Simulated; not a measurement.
**What SrMoO3 (Pm-3m) distorts into**

Which phase does SrMoO3 (Pm-3m) fall into along its unstable mode, and how much energy does it gain?

Method: DFT PBEsol, scalar-relativistic, plane waves, PAW; PAW set soft_1.

Most raw output is cut from this account.

### Step 1. Starting point

It takes space group Pm-3m (No. 221, cubic). Conventional cell: a = 3.951 Å, b = 3.951 Å, c = 3.951 Å, α = 90.00°, β = 90.00°, γ = 90.00°. Sr has 12 O at 2.79 Å nearest. Nearest to Mo lie 6 O at 1.98 Å. Nearest to O lie 2 Mo at 1.98 Å and 4 Sr at 2.79 Å. Farther neighbours and most contacts between anions are not listed.

### Step 2. Response at finite wavevector

The cell comes from relaxations at this level that are not shown. Stability and thermal properties need the whole zone. Linear response on a 4×4×4 q mesh gives force constants as far as a supercell of that size would.

input.yaml

```yaml
crystal:
  lattice:
    - [3.9505404181, 0.0, 0.0]
    - [0.0, 3.9505404181, 0.0]
    - [0.0, 0.0, 3.9505404181]
  atoms:
    - { symbol: Sr, position: [0.5, 0.5, 0.5] }
    - { symbol: Mo, position: [0.0, 0.0, 0.0] }
    - { symbol: O, position: [0.5, 0.0, 0.0] }
    - { symbol: O, position: [0.0, 0.5, 0.0] }
    - { symbol: O, position: [0.0, 0.0, 0.5] }
kpoints:
  mp_grid: { grid: [12, 12, 12] }
hamiltonian:
  xc: pbesol
  pseudopotentials: { kind: paw, paw: { folder: soft_1 }, xc_functional: pbe }
scf:
  occupations: { method: methfessel_paxton, width: 0.2 }
output:
  eigenvalues: true
phonons:
  method: dfpt
  qmesh: [4, 4, 4]
  temperatures: { t_max: 1000, t_step: 50 }
  qpath:
    path:
      - [[0.0, 0.0, 0.0], [0.0, 0.5, 0.0], [0.5, 0.5, 0.0], [0.0, 0.0, 0.0], [0.5, 0.5, 0.5], [0.0, 0.5, 0.0]]
      - [[0.5, 0.5, 0.5], [0.5, 0.5, 0.0]]
    npoints: 10
```

The run is started by

```
dft run input.yaml --threads 4 --pin off --max-ram 10240MiB --backend cpu --events-out ev --progress --plain --runs-dir out
```

It took 30 min on 4 threads of Arm Neoverse V2, shared host; peak memory 5.9 GiB; 2 h of CPU time.

Numbers from this step:

* volume per atom: 12.33 Å³
* gap on the k-mesh: 0 eV
* sum-rule residual before enforcement: 2.82e-4 eV/Å²
* lowest frequency on the path: -21.19 cm⁻¹
* point group: m-3m
* highest frequency on the path or at a solved wavevector: 714.2 cm⁻¹
* highest optical mode at the zone centre (no LO-TO term): 643.9 cm⁻¹
* lowest optical zone-centre mode: 104.8 cm⁻¹
* lowest mode on the q mesh (acoustic modes at Γ apart): -21.16 cm⁻¹

Frequencies (cm⁻¹) solved at each irreducible wavevector; negative means imaginary. Frequencies by wavevector, by row:

| q in reciprocal lattice units | star | mode 1 | mode 2 | mode 3 | mode 4 | mode 13 | mode 14 | mode 15 |
| --- | --- | --- | --- | --- | --- | --- | --- | --- |
| 0 0 0 | 1 | 0 | 0 | 0 | 104.8 | 643.9 | 643.9 | 643.9 |
| 0 0 0.25 | 6 | 62.5 | 62.5 | 108.2 | 108.2 | 638.2 | 638.2 | 687 |
| 0 0 -0.5 | 3 | 81.7 | 81.7 | 120.8 | 120.8 | 630.2 | 630.2 | 678.5 |
| 0 0.25 0.25 | 12 | 75.7 | 82.9 | 108.4 | 122.8 | 632 | 683.6 | 686.7 |
| 0 0.25 -0.5 | 12 | 80.2 | 90.1 | 110.9 | 145.5 | 623.2 | 677.9 | 687.3 |
| 0 -0.5 -0.5 | 3 | 31.5 | 78.8 | 96 | 96 | 613.4 | 689.1 | 701.4 |
| 0.25 0.25 0.25 | 8 | 91.5 | 91.5 | 100 | 164.3 | 681.4 | 683.6 | 683.6 |
| 0.25 0.25 -0.5 | 12 | 89.1 | 97.7 | 108 | 164.5 | 677.2 | 680.4 | 688.2 |
| 0.25 -0.5 -0.5 | 6 | -10.7 | 96.1 | 103.7 | 103.7 | 678.3 | 691.7 | 704.3 |
| -0.5 -0.5 -0.5 | 1 | -21.2 | -21.2 | -21.2 | 110.5 | 709.8 | 709.8 | 714.2 |

Interpolated from a 4×4×4 q mesh. Phonon branches along the path, in cm⁻¹:

| point | branch 1 | branch 2 | branch 3 | branch 4 | branch 12 | branch 13 | branch 14 | branch 15 |
| --- | --- | --- | --- | --- | --- | --- | --- | --- |
| Γ | 0 | 0 | 0 | 105 | 384 | 644 | 644 | 644 |
| halfway | 62 | 62 | 108 | 108 | 430 | 638 | 638 | 687 |
| X | 82 | 82 | 121 | 121 | 456 | 630 | 630 | 678 |
| halfway | 80 | 90 | 111 | 146 | 444 | 623 | 678 | 687 |
| M | 32 | 79 | 96 | 96 | 416 | 613 | 689 | 701 |
| halfway | 76 | 83 | 108 | 123 | 433 | 632 | 684 | 687 |
| Γ | 0 | 0 | 0 | 105 | 384 | 644 | 644 | 644 |
| halfway | 92 | 92 | 100 | 164 | 431 | 681 | 684 | 684 |
| R | -21 | -21 | -21 | 110 | 405 | 710 | 710 | 714 |
| halfway | 89 | 98 | 108 | 164 | 436 | 677 | 680 | 688 |
| X | 82 | 82 | 121 | 121 | 456 | 630 | 630 | 678 |
| jump to R | -21 | -21 | -21 | 110 | 405 | 710 | 710 | 714 |
| halfway | -11 | 96 | 104 | 104 | 410 | 678 | 692 | 704 |
| M | 32 | 79 | 96 | 96 | 416 | 613 | 689 | 701 |

Symmetry leaves 10 wavevectors to solve. The lowest mode among them, the acoustic zeros apart, lies at q = (-0.5, -0.5, -0.5) and is imaginary, 21.2i cm⁻¹, so the energy falls along it.

### Step 3. The mode frozen in, largest atomic shift 0 Å

The mode followed lies at q = (-0.5, -0.5, -0.5) with frequency 21.2i cm⁻¹ and is 3-fold degenerate, the softest among the wavevectors solved. At small amplitude the distorted cell has space group no. 74 by a symmetry search on the positions. The undistorted cell that holds it gives the zero of energy on the same k mesh.

System of this step: SrMoO3. It takes space group Pm-3m (No. 221, cubic). Conventional cell: a = 3.951 Å, b = 3.951 Å, c = 3.951 Å, α = 90.00°, β = 90.00°, γ = 90.00°. Sr has 12 O at 2.79 Å nearest. Mo has 6 O at 1.98 Å nearest. O has 2 Mo at 1.98 Å and 4 Sr at 2.79 Å nearest. Farther neighbours and most contacts between anions are not listed.

input.yaml

```yaml
crystal:
  lattice:
    - [3.9505404181, 3.9505404181, 0.0]
    - [3.9505404181, 0.0, 3.9505404181]
    - [3.9505404181, 0.0, -3.9505404181]
  atoms:
    - { symbol: Sr, position: [0.5, 0.25, 0.75] }
    - { symbol: Sr, position: [0.5, 0.75, 0.25] }
    - { symbol: Mo, position: [0.0, 0.5, 0.5] }
    - { symbol: Mo, position: [0.0, 0.0, 0.0] }
    - { symbol: O, position: [0.0, 0.25, 0.25] }
    - { symbol: O, position: [0.0, 0.75, 0.75] }
    - { symbol: O, position: [0.5, 0.25, 0.25] }
    - { symbol: O, position: [0.5, 0.75, 0.75] }
    - { symbol: O, position: [0.0, 0.25, 0.75] }
    - { symbol: O, position: [0.0, 0.75, 0.25] }
kpoints:
  mp_grid: { grid: [10, 10, 10] }
hamiltonian:
  xc: pbesol
  pseudopotentials: { kind: paw, paw: { folder: soft_1 }, xc_functional: pbe }
scf:
  occupations: { method: methfessel_paxton, width: 0.2 }
output:
  forces: true
  stress: true
  eigenvalues: true
```

Wall time 5.2 s (4 threads); peak memory 0.58 GiB.

Numbers from this step:

| Quantity | Value |
| --- | --- |
| pressure | -2.85e-4 GPa |
| energy from the undistorted cell | 0 meV/atom |

The run ends at a pressure of 0.00 GPa.

### Step 4. The mode frozen in, largest atomic shift 0.04 Å

The atoms are moved along the unstable eigenvector, the largest shift by 0.04 Å, with the cell fixed.

input.yaml, the sections that differ from step 3:

```yaml
crystal:
  lattice:
    - [3.9505404181, 3.9505404181, 0.0]
    - [3.9505404181, 0.0, 3.9505404181]
    - [3.9505404181, 0.0, -3.9505404181]
  atoms:
    - { symbol: Sr, position: [0.5, 0.25, 0.75] }
    - { symbol: Sr, position: [0.5, 0.75, 0.25] }
    - { symbol: Mo, position: [0.0, 0.5, 0.5] }
    - { symbol: Mo, position: [0.0, 0.0, 0.0] }
    - { symbol: O, position: [0.0, 0.2464202023, 0.2535797977] }
    - { symbol: O, position: [0.0, 0.7535797977, 0.7464202023] }
    - { symbol: O, position: [0.5, 0.2464202023, 0.2535797977] }
    - { symbol: O, position: [0.5, 0.7535797977, 0.7464202023] }
    - { symbol: O, position: [-0.0071595955, 0.2571595955, 0.7571595955] }
    - { symbol: O, position: [0.0071595955, 0.7428404045, 0.2428404045] }
# kpoints, hamiltonian, scf, output: as in step 3
```

Run time: 18 s. Hardware: 4 threads; peak memory 0.97 GiB.

This step gave:

| Item | Value |
| --- | --- |
| pressure | -0.02345 GPa |
| energy from the undistorted cell | -0.01 meV/atom |

The energy, extrapolated to zero smearing, is -0.01 meV/atom against the undistorted cell.

The run ends at a pressure of -0.02 GPa, with forces up to 6.1e-4 eV/Å.

### Step 5. Energy along the mode, all amplitudes (two of the runs are shown above)

An imaginary frequency means negative curvature, so the energy should fall and then rise again as anharmonic terms take over.

This step gave:

| Quantity | Value |
| --- | --- |
| depth at the lowest point sampled | 0.01 meV/atom |
| largest atomic shift at that point | 0.04 Å |

Table of energy from the parent by largest atomic shift:

| largest atomic shift (Å) | energy from the parent (meV/atom) |
| --- | --- |
| 0.000 | 0 |
| 0.040 | -0.01 |
| 0.080 | -0.008 |
| 0.140 | 0.233 |
| 0.220 | 1.95 |
| 0.320 | 9.47 |

Displacement at unit largest shift by atom:

| atom | x (Å) | y (Å) | z (Å) | size |
| --- | --- | --- | --- | --- |
| Sr1 | 0.000 | 0.000 | 0.000 | 0.000 |
| Sr2 | 0.000 | 0.000 | 0.000 | 0.000 |
| Mo3 | 0.000 | 0.000 | 0.000 | 0.000 |
| Mo4 | 0.000 | 0.000 | 0.000 | 0.000 |
| O5 | 0.000 | 0.000 | -0.707 | 0.707 |
| O6 | 0.000 | 0.000 | 0.707 | 0.707 |
| O7 | 0.000 | 0.000 | -0.707 | 0.707 |
| O8 | 0.000 | 0.000 | 0.707 | 0.707 |
| O9 | 0.707 | -0.707 | 0.000 | 1.000 |
| O10 | -0.707 | 0.707 | 0.000 | 1.000 |

### Step 6. Outcome

* unstable mode of the parent: q = (-0.5, -0.5, -0.5), 21i cm⁻¹
* depth at the lowest point sampled: 0.01 meV/atom
* largest atomic shift at that point: 0.04 Å

In words: Freezing this pattern in gains under 0.02 meV/atom on the steps tried, so a well, if there is one, is too shallow to show. Magnetic starts were tried first and their moments did not last, so the runs shown are non-magnetic; if the real compound is magnetic, its cell and modes can differ much. With no gap, or one that is small against the smearing, the frequencies hang on the k mesh and the smearing, most of all near Kohn anomalies. The PAW files were made for PBE and serve the other functionals too. A phonon run warned that its eigensolver left some bands unconverged in a pass. These are harmonic frequencies at zero temperature: anharmonic shifts, linewidths and thermal expansion are left out.

[Logs are printed without paths, hosts, clocks, repeated set-up lines and the standing remarks that a program may print on its own settings, such as how far it seeks lower states.]

[Hosts, paths, dates, database ids (printed as entryN), source tags and the programs' standing remarks are cut or masked in the printed files.]
